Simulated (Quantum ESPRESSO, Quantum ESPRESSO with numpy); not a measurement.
## CaS (Oldhamite): Seebeck coefficient, 600 K against p-type doping, fitted and tested on a withheld row

The database entry behind the starting cell differs from later determinations by our own check (0.1 to 0.3 % short, probably kX units), so it need not match the best structure at ambient conditions.

System: CaS (Oldhamite), 1 Ca and 1 S in the cell, space group Fm-3m. Cell as run: a = 4.021, b = 4.021, c = 4.021 Å, angles 60.0, 60.0, 60.0°, 2 atoms. From the study “Band extrema and thermoelectric coefficients of CaS (Oldhamite)”.

Method: DFT PBE, scalar-relativistic, plane waves, GBRV ultrasoft pseudopotentials (Quantum ESPRESSO 7.5). Settings shared by all rows: cutoff 40 Ry. Semilocal functionals usually give gaps that are too small, and light masses that are too light along with them. Without spin–orbit coupling the valence top is threefold; the coupling would split off one band and change the heavy-hole masses.

Mean of the diagonal.

Computed values, one withheld:

```
p-type doping (cm⁻³)  Seebeck coefficient, 600 K (μV/K)
            1.000e17                              855.0
            1.000e18                                  ?
            3.000e18                              562.0
            1.000e19                              458.6
            3.000e19                              365.0
            1.000e20                              264.7
            3.000e20                              179.2
            1.000e21                              102.2
```

Fit the rows given and predict the Seebeck coefficient, 600 K at p-type doping = 1.000e18 cm⁻³.

**Law.** For a non-degenerate semiconductor the Seebeck coefficient moves by (k/e) ln 10 = 198 μV/K for each decade of carriers, a straight line in log10 n. Only rows with |S| over 200 μV/K (a picked bound, near the onset of degeneracy) and past any maximum of |S| are used. In symbols, S = c0 + c1 log10 n, with Seebeck coefficient, 600 K in μV/K.

**Fit.** Least squares on 5 rows: the means are 18.7908 for log10 n and 501.06 for the value; the sums about the means are Sxx = 5.28223 and Sxy = -1041.01. So c1 = Sxy/Sxx = -197.078 and c0 = 501.06 − c1 × 18.7908 = 4204.31.

```
p-type doping (cm⁻³)  log10 n  computed     fit  computed − fit
            1.000e17       17     855.0  853.98            1.02
            3.000e18   18.477     562.0  562.90           -0.90
            1.000e19       19     458.6  459.83           -1.23
            3.000e19   19.477     365.0  365.82           -0.82
            1.000e20       20     264.7  262.75            1.95
```

The slope is -197 μV/K a decade, 99 % of the non-degenerate 198.

**Prediction.** At p-type doping = 1.000e18 cm⁻³, log10 n = 18, so the law predicts 656.91 μV/K. The computed value is 656.6 μV/K, 0.31 below the prediction (under 0.1 % of it). The row lies between fitted rows, so this is an interpolation. The miss is smaller than the rms residual of the fit, 1.25.

Measured cost of this study's runs, whether or not they are used above (Quantum ESPRESSO's pw.x, PBE, CaS, 2 atoms, cutoff 40 Ry), all on 4 MPI ranks of Intel Xeon Platinum 8488C (Sapphire Rapids), shared host:

| run | k-mesh | dense mesh | runs | wall time |
| --- | --- | --- | --- | --- |
| SCF | 6×6×6 | – | 1 | 3 s |
| SCF | 8×8×8 | – | 1 | 4.7 s |
| states at fixed density | 20×20×20 | 20×20×20 | 1 | 11 s |
| bands at fixed density | – | – | 2 | 3.5 to 5.9 s each |

Each time is that of one step. Some steps read the files of earlier runs, which need not all be listed here.

[Launcher and loader lines and one remark on files are left out of these logs.]

[Logs are printed without paths, hosts, clocks, repeated set-up lines and the standing remarks that a program may print on its own settings, such as how far it seeks lower states.]

[Hosts, paths, dates, database ids (printed as entryN), source tags and the programs' standing remarks are cut or masked in the printed files.]
